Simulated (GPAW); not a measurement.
**Energy-loss spectra of Mg at finite momentum**

What would EELS show for Mg at finite q?

Program: GPAW 26.7.0. Level of theory: DFT, PBE, plane-wave PAW (GPAW data sets), scalar-relativistic, RPA, finite momentum transfer. Results are calculated unless marked as measured.

## 1. Starting point

Symmetry: P6_3/mmc, No. 194, hexagonal system. The conventional cell has a = 3.209 Å, b = 3.209 Å, c = 5.210 Å, α = 90.00°, β = 90.00°, γ = 120.00°. Nearest to Mg lie 12 Mg at 3.20 to 3.21 Å.

## 2. Ground state

The self-consistent density comes first; it also tells whether there is a gap, which decides the occupations and the need for a Drude term.

This step: DFT, PBE, plane-wave PAW (GPAW data sets), scalar-relativistic, ground state (GPAW 26.7.0).

The input, gs.py:

```python
from ase import Atoms
from ase.dft.bandgap import bandgap
from gpaw import GPAW, PW, FermiDirac

atoms = Atoms(['Mg', 'Mg'],
              cell=[[3.209300000000, 0.000000000000, 0.000000000000],
                    [-1.604650000000, 2.779335328400, 0.000000000000],
                    [0.000000000000, 0.000000000000, 5.210300000000]],
              scaled_positions=[[0.666666666700, 0.333333333300, 0.750000000000],
                                [0.333333333300, 0.666666666700, 0.250000000000]],
              pbc=[True, True, True])
atoms.calc = GPAW(mode=PW(500), xc='PBE', kpts={'size': (9, 9, 5), 'gamma': True},
                  occupations=FermiDirac(0.05), maxiter=150, txt='gs.txt')
print('energy (eV)', atoms.get_potential_energy())
print('Fermi level (eV)', atoms.calc.get_fermi_level())
print('valence electrons', atoms.calc.get_number_of_electrons())
print('gap (eV)', bandgap(atoms.calc, output=None)[0])
print('direct gap (eV)', bandgap(atoms.calc, direct=True, output=None)[0])
atoms.calc.write('gs.gpw')
```

Started as:

```bash
$ OMP_NUM_THREADS=1 python gs.py
```

Numbers of over 12 decimals in the logs are rounded to 6 here.

What it wrote:

```text
__  _  _
 | _ |_)|_||  |
 |__||  | ||/\| - 26.7.0

Versions:
  Python: 3.12.14
  ASE:    3.29.0
  Numpy:  2.5.5
  Scipy:  1.18.1
  Libxc:  7.0.0

Input parameters:
  mode=PW(ecut=500.0),
  kpts=MonkhorstPack(size=(9, 9, 5), gamma=True),
  maxiter=150,
  occupations=Occupations(name='fermi-dirac', width=0.05, fixmagmom=False),
  xc=XC(name='PBE')

Diagonalizing LCAO Hamiltonian
Converting LCAO to pw mode

           Mg

[...]
| band index |      eig [eV] | occ [0-2] |
|          0 |       -72.655 |     2.000 |
|        ... |               |           |
|          3 |       -39.421 |     2.000 |
|          4 |       -39.421 |     2.000 |
[...]
|         14 |        14.451 |     0.000 |
|         15 |        16.829 |     0.000 |

No gap
No difference between direct/indirect transitions

--- standard output ---
energy (eV) -3.221923
Fermi level (eV) 3.439933
valence electrons 20.0
gap (eV) 0.0
direct gap (eV) 0.0
[key lines of the parts left out:]
Converged in 8 steps
Free energy:      -3.225399
dipole moment: (0.000000, 0.000000, 0.000000)  # |e|*Ang
```

The job ended after 16 s (1 thread of Arm Neoverse V1, shared host; peak memory 0.15 GiB).

This step gave:

```
energy       : -3.222 eV
Fermi energy : 3.440 eV
electrons    : 20
```

There are states at the Fermi level within the smearing, so the occupations stay smeared.

## 3. Bands for the response

At the fixed density, many empty bands are solved on the mesh of the response, since the spectrum sums over them.

This step: DFT, PBE, plane-wave PAW (GPAW data sets), scalar-relativistic, bands at fixed density (GPAW 26.7.0).

The input, nscf.py:

```python
from ase.dft.bandgap import bandgap
from gpaw import GPAW, FermiDirac

calc = GPAW('gs.gpw').fixed_density(kpts={'size': (18, 18, 9), 'gamma': True}, nbands=52, convergence={'bands': 46},
                                    occupations=FermiDirac(0.05), txt='nscf.txt')
print('gap (eV)', bandgap(calc, output=None)[0])
print('direct gap (eV)', bandgap(calc, direct=True, output=None)[0])
print('top band over the Fermi level (eV)', min(calc.get_eigenvalues(kpt=k)[45] for k in range(len(calc.get_ibz_k_points()))) - calc.get_fermi_level())
calc.write('full.gpw', mode='all')
```

Started as:

```bash
$ OMP_NUM_THREADS=1 python nscf.py
```

What it wrote:

```text
Diagonalizing LCAO Hamiltonian
Converting LCAO to pw mode
convergence criteria:
- Maximum integral of absolute [eigenst]ate change: 4e-08 eV^2 / valence electron
maximum number of iterations: 150

SCF iterations
|iter     |      energy | eigst |  dens |
|iter:   1||             | +3.81 |       |
|iter:   2||             | +2.54 |       |
|iter:   3||             | +1.61 |       |
[...]
|iter:  12||             | -6.75 |       |
|iter:  13||             | -7.38 |       |
|iter:  14||             | -7.77c|       |
SCF steps: 14
  __  _  _
 | _ |_)|_||  |
 |__||  | ||/\| - 26.7.0

Versions:
  Python: 3.12.14
  ASE:    3.29.0
  Numpy:  2.5.5
  Scipy:  1.18.1
  Libxc:  7.0.0

Input parameters:
  mode=PW(ecut=500.0),
  convergence={'bands': 46},
  gpts=array([18, 18, 27]),
  kpts=MonkhorstPack(size=(18, 18, 9), gamma=True),
  maxiter=150,
  nbands=52,
  occupations=Occupations(name='fermi-dirac', width=0.05, fixmagmom=False),
  parallel={},
  xc=XC(name='PBE')

--- standard output ---
gap (eV) 0.0
direct gap (eV) 0.0
top band over the Fermi level (eV) 38.087353
```

Wall time 7.6 min (1 thread); peak memory 0.48 GiB.

## 4. Loss at finite momentum

The inverse dielectric function at finite momentum is what electrons and inelastic X-rays measure.

This step: DFT, PBE, plane-wave PAW (GPAW data sets), scalar-relativistic, RPA, finite momentum transfer (GPAW 26.7.0).

The input, eels.py:

```python
import numpy as np
from gpaw.response.df import DielectricFunction

df = DielectricFunction('full.gpw', frequencies={'type': 'nonlinear', 'domega0': 0.03, 'omega2': 8},
                        ecut=50,
                        eta=0.15,
                        nbands=46,
                        txt='df.txt')
for i, q_c in enumerate([[0.0555555556, 0.0000000000, 0.0000000000], [0.1666666667, 0.0000000000, 0.0000000000], [0.2222222222, 0.0000000000, 0.0000000000], [0.2777777778, 0.0000000000, 0.0000000000], [0.3333333333, 0.0000000000, 0.0000000000], [0.4444444444, 0.0000000000, 0.0000000000]]):
    df.get_eels_spectrum(xc='RPA', q_c=np.array(q_c), filename=f'eels_{i}.csv')
```

Started as:

```bash
$ OMP_NUM_THREADS=1 python eels.py
```

What it wrote:

```text
Using integrator: PointIntegrator
NonLinearFrequencyDescriptor(from 0.000 to 122.319 eV, 557 points)
Nonperiodic BCs:  [False False False]
Using integrator: PointIntegrator
NonLinearFrequencyDescriptor(from 0.000 to 122.319 eV, 557 points)
Nonperiodic BCs:  [False False False]
Using integrator: PointIntegrator

Calculating chi0 body with:
    Ground state adapter containing:
    Number of spins: 1
    Number of kpoints: 2916
    Number of irreducible kpoints: 293
    Number of completely occupied states: 8
    Number of partially occupied states: 12

    Linear response parametrization:
    q_c: [0.0555555556, 0.0, 0.0]
    Number of frequency points: 557
    Planewave cutoff: 50.0
    Number of bands: 46
    Number of planewaves: 37
    Broadening (eta): 0.15

Integrating chi0 body.

Symmetries of q_c:
    Direct symmetries (Uq -> q): 2
    Indirect symmetries (TUq -> q): 0
In total 2 allowed symmetries.

1539 groups of equivalent kpoints. 47.222222% reduction.

Integral kind: spectral function
```

Elapsed: 14 min, on 1 thread; peak memory 0.22 GiB.

This step gave:

| Quantity | Value |
| --- | --- |
| centre of weight of the strongest loss peak in the window | 10.48 eV |

The loss function −Im 1/ε(q,E) has structure finer than the step of the table below, so its rows give means over 1 eV, whole bins alone (the curve runs from 0 to 36 eV). Peaks (eV: height): q = 0.13 Å⁻¹ 10.4: 15.3; q = 0.38 Å⁻¹ 10.8: 14.1; q = 0.50 Å⁻¹ 11.2: 13.4; q = 0.63 Å⁻¹ 11.6: 12.4; q = 0.75 Å⁻¹ 12.2: 10.4.

The momentum lies along (0.87, 0.50, 0.00); sum at mesh points, not converged in k. Table of loss function −Im 1/ε(q,E) by energy loss; means over each step:

| energy loss (eV) | q = 0.13 Å⁻¹ | q = 0.38 Å⁻¹ | q = 0.50 Å⁻¹ | q = 0.63 Å⁻¹ | q = 0.75 Å⁻¹ | q = 1.00 Å⁻¹ |
| --- | --- | --- | --- | --- | --- | --- |
| 1 | 0.00768 | 0.0197 | 0.0244 | 0.0269 | 0.0276 | 0.0296 |
| 2 | 0.0114 | 0.0350 | 0.0466 | 0.0561 | 0.0614 | 0.0617 |
| 3 | 0.0180 | 0.0404 | 0.0609 | 0.0735 | 0.0847 | 0.0924 |
| 4 | 0.0268 | 0.0410 | 0.0695 | 0.0960 | 0.112 | 0.127 |
| 5 | 0.0401 | 0.0397 | 0.0811 | 0.111 | 0.138 | 0.165 |
| 6 | 0.0671 | 0.0590 | 0.0719 | 0.147 | 0.176 | 0.203 |
| 7 | 0.123 | 0.101 | 0.0900 | 0.143 | 0.233 | 0.266 |
| 8 | 0.260 | 0.196 | 0.156 | 0.131 | 0.248 | 0.350 |
| 9 | 0.780 | 0.488 | 0.343 | 0.238 | 0.242 | 0.433 |
| 10 | 6.51 | 2.54 | 1.26 | 0.640 | 0.356 | 0.514 |
| 11 | 6.03 | 9.09 | 8.56 | 4.11 | 1.18 | 0.606 |
| 12 | 0.813 | 1.40 | 2.70 | 6.69 | 6.99 | 0.865 |
| 13 | 0.299 | 0.396 | 0.537 | 0.917 | 2.64 | 1.86 |
| 14 | 0.159 | 0.191 | 0.233 | 0.332 | 0.568 | 4.43 |
| 15 | 0.101 | 0.117 | 0.139 | 0.172 | 0.244 | 1.62 |
| 16 | 0.0734 | 0.0806 | 0.0906 | 0.108 | 0.144 | 0.478 |
| 17 | 0.0549 | 0.0592 | 0.0645 | 0.0741 | 0.0916 | 0.210 |
| 18 | 0.0437 | 0.0477 | 0.0509 | 0.0574 | 0.0694 | 0.123 |
| 19 | 0.0368 | 0.0391 | 0.0424 | 0.0466 | 0.0522 | 0.0763 |
| 20 | 0.0321 | 0.0336 | 0.0364 | 0.0398 | 0.0447 | 0.0609 |
| 21 | 0.0299 | 0.0307 | 0.0315 | 0.0349 | 0.0387 | 0.0476 |
| 22 | 0.0294 | 0.0299 | 0.0318 | 0.0331 | 0.0332 | 0.0435 |
| 23 | 0.0289 | 0.0315 | 0.0313 | 0.0316 | 0.0332 | 0.0332 |
| 24 | 0.0269 | 0.0279 | 0.0285 | 0.0272 | 0.0252 | 0.0228 |
| 25 | 0.0227 | 0.0238 | 0.0231 | 0.0217 | 0.0195 | 0.0188 |
| 26 | 0.0177 | 0.0170 | 0.0168 | 0.0162 | 0.0168 | 0.0172 |
| 27 | 0.0151 | 0.0150 | 0.0146 | 0.0148 | 0.0156 | 0.0142 |
| 28 | 0.0146 | 0.0142 | 0.0138 | 0.0142 | 0.0136 | 0.0108 |
| 29 | 0.0140 | 0.0124 | 0.0122 | 0.0111 | 0.0101 | 0.00976 |
| 30 | 0.0127 | 0.0114 | 0.0104 | 0.0103 | 0.00982 | 0.00996 |
| 31 | 0.0110 | 0.0106 | 0.0105 | 0.0104 | 0.00974 | 0.0102 |
| 32 | 0.0104 | 0.0106 | 0.0102 | 0.00969 | 0.00960 | 0.0112 |
| 33 | 0.00971 | 0.00942 | 0.00966 | 0.00944 | 0.00932 | 0.0116 |
| 34 | 0.00860 | 0.00887 | 0.00849 | 0.00810 | 0.00889 | 0.0113 |
| 35 | 0.00872 | 0.00785 | 0.00710 | 0.00768 | 0.00794 | 0.0103 |

## 5. What came out

| Quantity | Value |
| --- | --- |
| centre of weight of the strongest loss peak in the window (loss at finite momentum, q = 0.13 per Å) | 10.5 eV |

**Reading.** At q = 0.13 Å⁻¹ the loss function has distinct maxima near 10.5 eV. Loss at finite momentum: the centre of weight of the main loss peak, taken over the points above half height, moves from 10.5 eV at q = 0.13 Å⁻¹ to 14.0 eV at 1.00 Å⁻¹. Heights and fine structure depend on the k-mesh and the broadening typed. The window ends at 36 eV, and stronger loss can lie above it. 

[Machine, clock and banner lines and Python warnings are left out of the logs.]

[Logs are printed without paths, hosts, clocks, repeated set-up lines and the standing remarks that a program may print on its own settings, such as how far it seeks lower states.]

[Hosts, paths, dates, database ids (printed as entryN), source tags and the programs' standing remarks are cut or masked in the printed files.]
